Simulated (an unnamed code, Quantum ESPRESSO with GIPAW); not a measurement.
# Solid-state NMR of K2HS2NO6 by GIPAW, part 2 of 2

Wanted: NMR shieldings and quadrupolar couplings for each site of K2HS2NO6.

Quantum ESPRESSO with GIPAW; PBEsol.

So far. Step 3 (GIPAW: job nmr): In this run the largest span is that of S (site symmetry 1), with principal values -13.8, 193.2 and 228.2 ppm.

## Step 4: Quadrupolar couplings

Level of this step: DFT, PBEsol, plane-wave PAW, default files, scalar-relativistic, field gradients (unnamed code).

2H, 17O, 14N, 39K and 33S have a quadrupole moment, which couples to the field gradient and broadens the lines. The gradient is a property of the ground-state density and needs no response; it is taken from a second code that counts the whole PAW charge. C_Q = eQV_zz/h, with Q = 0.00285783 barn for 2H, -0.02558 barn for 17O, 0.02044 barn for 14N, 0.0603 barn for 39K, -0.0694 barn for 33S.

This step: DFT, PBEsol, plane-wave PAW, default files (PAW set soft_2), scalar-relativistic, field gradients (unnamed code), on the same atoms.

File input.yaml:

```yaml
crystal:
  lattice:
    - [6.215, -3.729, 0.0]
    - [6.215, 3.729, 0.0]
    - [-0.1477578554, 0.0, 7.1734784182]
  atoms:
    - { symbol: K, position: [0.981405146, 0.7069735682, 0.1336618885] }
    - { symbol: K, position: [0.2930264318, 0.018594854, 0.3663381115] }
    - { symbol: K, position: [0.018594854, 0.2930264318, 0.8663381115] }
    - { symbol: K, position: [0.7069735682, 0.981405146, 0.6336618885] }
    - { symbol: S, position: [0.5734633017, 0.2253029837, 0.1313534555] }
    - { symbol: S, position: [0.7746970163, 0.4265366983, 0.3686465445] }
    - { symbol: S, position: [0.4265366983, 0.7746970163, 0.8686465445] }
    - { symbol: S, position: [0.2253029837, 0.5734633017, 0.6313534555] }
    - { symbol: O, position: [0.6528590697, 0.047739671, 0.2604545916] }
    - { symbol: O, position: [0.952260329, 0.3471409303, 0.2395454084] }
    - { symbol: O, position: [0.3471409303, 0.952260329, 0.7395454084] }
    - { symbol: O, position: [0.047739671, 0.6528590697, 0.7604545916] }
    - { symbol: O, position: [0.7122928011, 0.176915492, 0.9693271672] }
    - { symbol: O, position: [0.823084508, 0.2877071989, 0.5306728328] }
    - { symbol: O, position: [0.2877071989, 0.823084508, 0.0306728328] }
    - { symbol: O, position: [0.176915492, 0.7122928011, 0.4693271672] }
    - { symbol: O, position: [0.3516690089, 0.3083639745, 0.0829890243] }
    - { symbol: O, position: [0.6916360255, 0.6483309911, 0.4170109757] }
    - { symbol: O, position: [0.6483309911, 0.6916360255, 0.9170109757] }
    - { symbol: O, position: [0.3083639745, 0.3516690089, 0.5829890243] }
    - { symbol: "N", position: [0.5767962674, 0.4232037326, 0.25] }
    - { symbol: "N", position: [0.4232037326, 0.5767962674, 0.75] }
    - { symbol: H, position: [0.4394160788, 0.5605839212, 0.25] }
    - { symbol: H, position: [0.5605839212, 0.4394160788, 0.75] }
kpoints:
  mp_grid: { grid: [3, 3, 3] }
scf:
  occupations: { method: fixed }
hamiltonian:
  xc: pbesol
  pseudopotentials: { kind: paw, frozen_core: stored }
output:
  forces: false
  stress: false
  efg:
    quadrupole_moments_barn: { K: 0.0603, S: -0.0694, O: -0.02558, "N": 0.02044, H: 0.00285783 }
```

On the command line:

```sh
dft run input.yaml --threads 4 --pin off --max-ram 16384MiB --backend cpu --events-out ev --progress --plain --runs-dir out
```

The log of the run:

```text
[... set-up, SCF cycles and energies left out ...]
--- PAW observables at the nuclei: V_zz in 10²¹ V/m², potentials from the cell's mean, atoms counted from 1 ---
  atom   1  K  V_zz =    -1.130314   η = 0.8258   by run symmetry: allowed   C_q = -1.6481 MHz
  atom   2  K  V_zz =    -1.130314   η = 0.8258   by run symmetry: allowed   C_q = -1.6481 MHz
  atom   3  K  V_zz =    -1.130314   η = 0.8258   by run symmetry: allowed   C_q = -1.6481 MHz
  atom   4  K  V_zz =    -1.130314   η = 0.8258   by run symmetry: allowed   C_q = -1.6481 MHz
  atom   5  S  V_zz =    +4.256682   η = 0.1926   by run symmetry: allowed   C_q = -7.1431 MHz
  atom   6  S  V_zz =    +4.256682   η = 0.1926   by run symmetry: allowed   C_q = -7.1431 MHz
  atom   7  S  V_zz =    +4.256682   η = 0.1926   by run symmetry: allowed   C_q = -7.1431 MHz
  atom   8  S  V_zz =    +4.256682   η = 0.1926   by run symmetry: allowed   C_q = -7.1431 MHz
  atom   9  O  V_zz =   +12.912945   η = 0.1692   by run symmetry: allowed   C_q = -7.9869 MHz
  atom  10  O  V_zz =   +12.912945   η = 0.1692   by run symmetry: allowed   C_q = -7.9869 MHz
  atom  11  O  V_zz =   +12.912945   η = 0.1692   by run symmetry: allowed   C_q = -7.9869 MHz
  atom  12  O  V_zz =   +12.912945   η = 0.1692   by run symmetry: allowed   C_q = -7.9869 MHz
  atom  13  O  V_zz =   +13.210187   η = 0.1194   by run symmetry: allowed   C_q = -8.1708 MHz
  atom  14  O  V_zz =   +13.210187   η = 0.1194   by run symmetry: allowed   C_q = -8.1708 MHz
  atom  15  O  V_zz =   +13.210187   η = 0.1194   by run symmetry: allowed   C_q = -8.1708 MHz
  atom  16  O  V_zz =   +13.210187   η = 0.1194   by run symmetry: allowed   C_q = -8.1708 MHz
  atom  17  O  V_zz =   +12.866518   η = 0.2235   by run symmetry: allowed   C_q = -7.9582 MHz
  atom  18  O  V_zz =   +12.866518   η = 0.2235   by run symmetry: allowed   C_q = -7.9582 MHz
  atom  19  O  V_zz =   +12.866518   η = 0.2235   by run symmetry: allowed   C_q = -7.9582 MHz
  atom  20  O  V_zz =   +12.866518   η = 0.2235   by run symmetry: allowed   C_q = -7.9582 MHz
  atom  21  N  V_zz =   -12.224098   η = 0.2684   by run symmetry: allowed   C_q = -6.0416 MHz
  atom  22  N  V_zz =   -12.224098   η = 0.2684   by run symmetry: allowed   C_q = -6.0416 MHz
  atom  23  H  V_zz =    +3.397818   η = 0.2302   by run symmetry: allowed   C_q = +0.2348 MHz
  atom  24  H  V_zz =    +3.397818   η = 0.2302   by run symmetry: allowed   C_q = +0.2348 MHz
[the lines on potentials at the nuclei are left out]
```

It took 6.4 s on 4 threads of Arm Neoverse V1, shared host; peak memory 1 GiB; 23 s of CPU time.

Among nuclei of half-integer spin the second-order effect is largest for 33S on S (spin 3/2, C_Q -7.14 MHz): at 9.4 T it moves the centre of gravity of the MAS line by -1365 ppm from δ_iso, and by a quarter of that at twice the field, by δ_Q = −(3/40)(C_Q/ν0)²(1 + η²/3)[I(I+1) − 3/4]/[I²(2I−1)²] × 10⁶ ppm with ν0 = 30.8 MHz. A line so broad is out of reach of MAS and is recorded static.

## Step 5: Sites, surroundings and shifts

Spectra are read against a reference compound, and shifts rise as shieldings fall. A slope other than one corrects for the functional's tendency to overstate or understate differences of shielding. For ¹H and ⁷Li, with little paramagnetic shielding, slope and scatter come mostly from geometry, vibration and the shape term.

Reference lines, from the same functional and files: 1H: δ = (29.71 − σ) / 1.204, zero at TMS, fitted to 11 measured values, from Ca(BH4)2, Ca(OH)2, CsH2PO4, LiBH4, LiH, MgH2, NaH, NaOH and NH4H2PO4, with a scatter of 0.61 ppm r.m.s., with σ taken with the shape term of a sphere (8.3 ppm here). Kinds of site that fitted badly were split off after the misses were seen, so the scatter is that of the points kept.

Covalently bonded atoms count as neighbours within 1.18 times the sum of their radii. Otherwise a cation's neighbours lie within 1.2 times its shortest bond (1.3 for large cations, each anion's radius taken off where they differ), and an anion's are the cations that count it.

| site | atom no. | atoms in cell | surroundings | bonds (Å) | δ_iso (ppm) | C_Q (MHz) | η_Q |
| --- | --- | --- | --- | --- | --- | --- | --- |
| K | 1 | 4 | KO8 | 2.66 to 3.12 | - | -1.65 | 0.83 |
| S | 5 | 4 | SO3N | 1.46 to 1.66 | - | -7.14 | 0.19 |
| O(1) | 9 | 4 | non-bridging on S; 4 neighbours | 1.47 to 2.83 | - | -7.99 | 0.17 |
| O(2) | 13 | 4 | non-bridging on S; 3 neighbours | 1.48 to 2.83 | - | -8.17 | 0.12 |
| O(3) | 17 | 4 | non-bridging on S; 4 neighbours | 1.46 to 3.12 | - | -7.96 | 0.22 |
| N | 21 | 2 | bound to 2 S and H | 1.02 to 1.66 | - | -6.04 | 0.27 |
| H | 23 | 2 | bound to N, H bond to O at 2.32 Å | 1.025 | 6.69 | 0.235 | 0.23 |

The 3 O sites spread over 15.2 ppm in shielding, from O(1) (least shielded) to O(3).

Simulated spectrum, 1H MAS at 30 kHz, 20 T (851.5 MHz), lines broadened by 0.5 ppm; rigid lattice, with dipolar and J couplings left out: a single narrow line at 6.69 ppm.

Simulated spectrum: 17O fast MAS, 20 T (115.5 MHz), central transition to second order, lines broadened by 1.5 ppm; the axis counts ppm from the isotropic position of O(3), as −Δσ; rigid lattice, with dipolar and J couplings and satellite transitions left out.

offset (ppm), intensity and a bar:
```
     17.3       0.00 
     14.3       0.00 
     11.2       0.00 
      8.2       0.14 ####
      5.4       0.33 ##########
      2.3       0.48 ##############
     -0.7       0.76 #######################
     -3.6       0.86 ##########################
     -4.3       0.89 ###########################
     -6.6       0.85 ##########################
     -9.7       0.84 #########################
    -12.5       0.86 ##########################
    -15.3       1.00 ##############################
    -15.5       0.99 ##############################
    -18.6       0.82 #########################
    -21.6       0.79 ########################
    -24.4       0.82 #########################
    -27.3       0.97 #############################
    -27.5       0.96 #############################
    -30.5       0.79 ########################
    -33.4       0.72 #####################
    -35.7       0.80 ########################
    -36.4       0.77 #######################
    -39.5       0.63 ###################
    -42.3       0.49 ###############
    -45.3       0.32 ##########
    -48.4       0.26 ########
    -51.4       0.12 ####
    -54.3       0.11 ###
    -57.3       0.08 ##
    -60.4       0.07 ##
    -63.2       0.07 ##
    -66.2       0.05 #
    -69.3       0.03 #
    -72.1       0.01 
    -75.1       0.00 
    -78.2       0.00 
    -81.0       0.00
```

Most prominent maxima (ppm: height): -4.3: 0.89, -15.3: 1.00, -27.3: 0.97, -35.7: 0.80.

Simulated spectrum: 15N MAS at 5 kHz, 18.8 T (81.2 MHz), lines broadened by 1 ppm; the axis counts ppm from the isotropic position of N, as −Δσ; rigid lattice, with dipolar and J couplings left out. Its lines over 1.5 % of the strongest:

| offset (ppm) | area |
| --- | --- |
| 61.6 | 0.12 |
| 0.0 | 1.00 |
| -61.6 | 0.10 |
| -123.2 | 0.02 |

Spinning sidebands lie 61.6 ppm apart.

## Step 6: Outcome

| Item | Value |
| --- | --- |
| 1H shift | 6.69 ppm |
| 2H size of C_Q | 0.235 MHz |
| 17O shielding without shape term | 48.1, 54.1, 63.3 ppm |
| 17O size of C_Q | 7.99, 8.17, 7.96 MHz |
| 15N shielding without shape term | 61.9 ppm |
| 14N size of C_Q | 6.04 MHz |
| 39K shielding without shape term | 1197.2 ppm |
| 39K size of C_Q | 1.65 MHz |
| 33S shielding without shape term | 135.9 ppm |
| 33S size of C_Q | 7.14 MHz |

In words: 1H has one site (bound to N, H bond to O at 2.32 Å), with isotropic shift 6.69 ppm. No sound run at another cutoff or mesh is at hand, so convergence rests on the f-sum rule and on experience with these files. Hydrogen's values are less sure: spans of ¹H carry errors of some ppm on PAW files, the bulk susceptibility matters on its narrow scale, and it is treated as a fixed classical nucleus at 0 K. In PBE checks against another PAW code, field gradients made this way came out (cores as stored) 4 to 9 % larger on O (three silicas and corundum) and 6 % smaller on Al (corundum alone). This build of gipaw.x prints that it is not audited and that its numbers are no references by themselves. It also reports spline_ps as false although the input sets it; why was not traced. The field gradients use PAW files made for PBE.

[Banner, clock, file and message-heading lines were taken out of the pw.x and gipaw.x logs.]

[Logs are printed without paths, hosts, clocks, repeated set-up lines and the standing remarks that a program may print on its own settings, such as how far it seeks lower states.]

[Hosts, paths, dates, database ids (printed as entryN), source tags and the programs' standing remarks are cut or masked in the printed files.]

[Where no reference line passes its bar on scatter, no shift is given, so a measured shift of this compound may stand uncompared.]

[This study's Quantum ESPRESSO runs used a patched development version (8.0dev).]
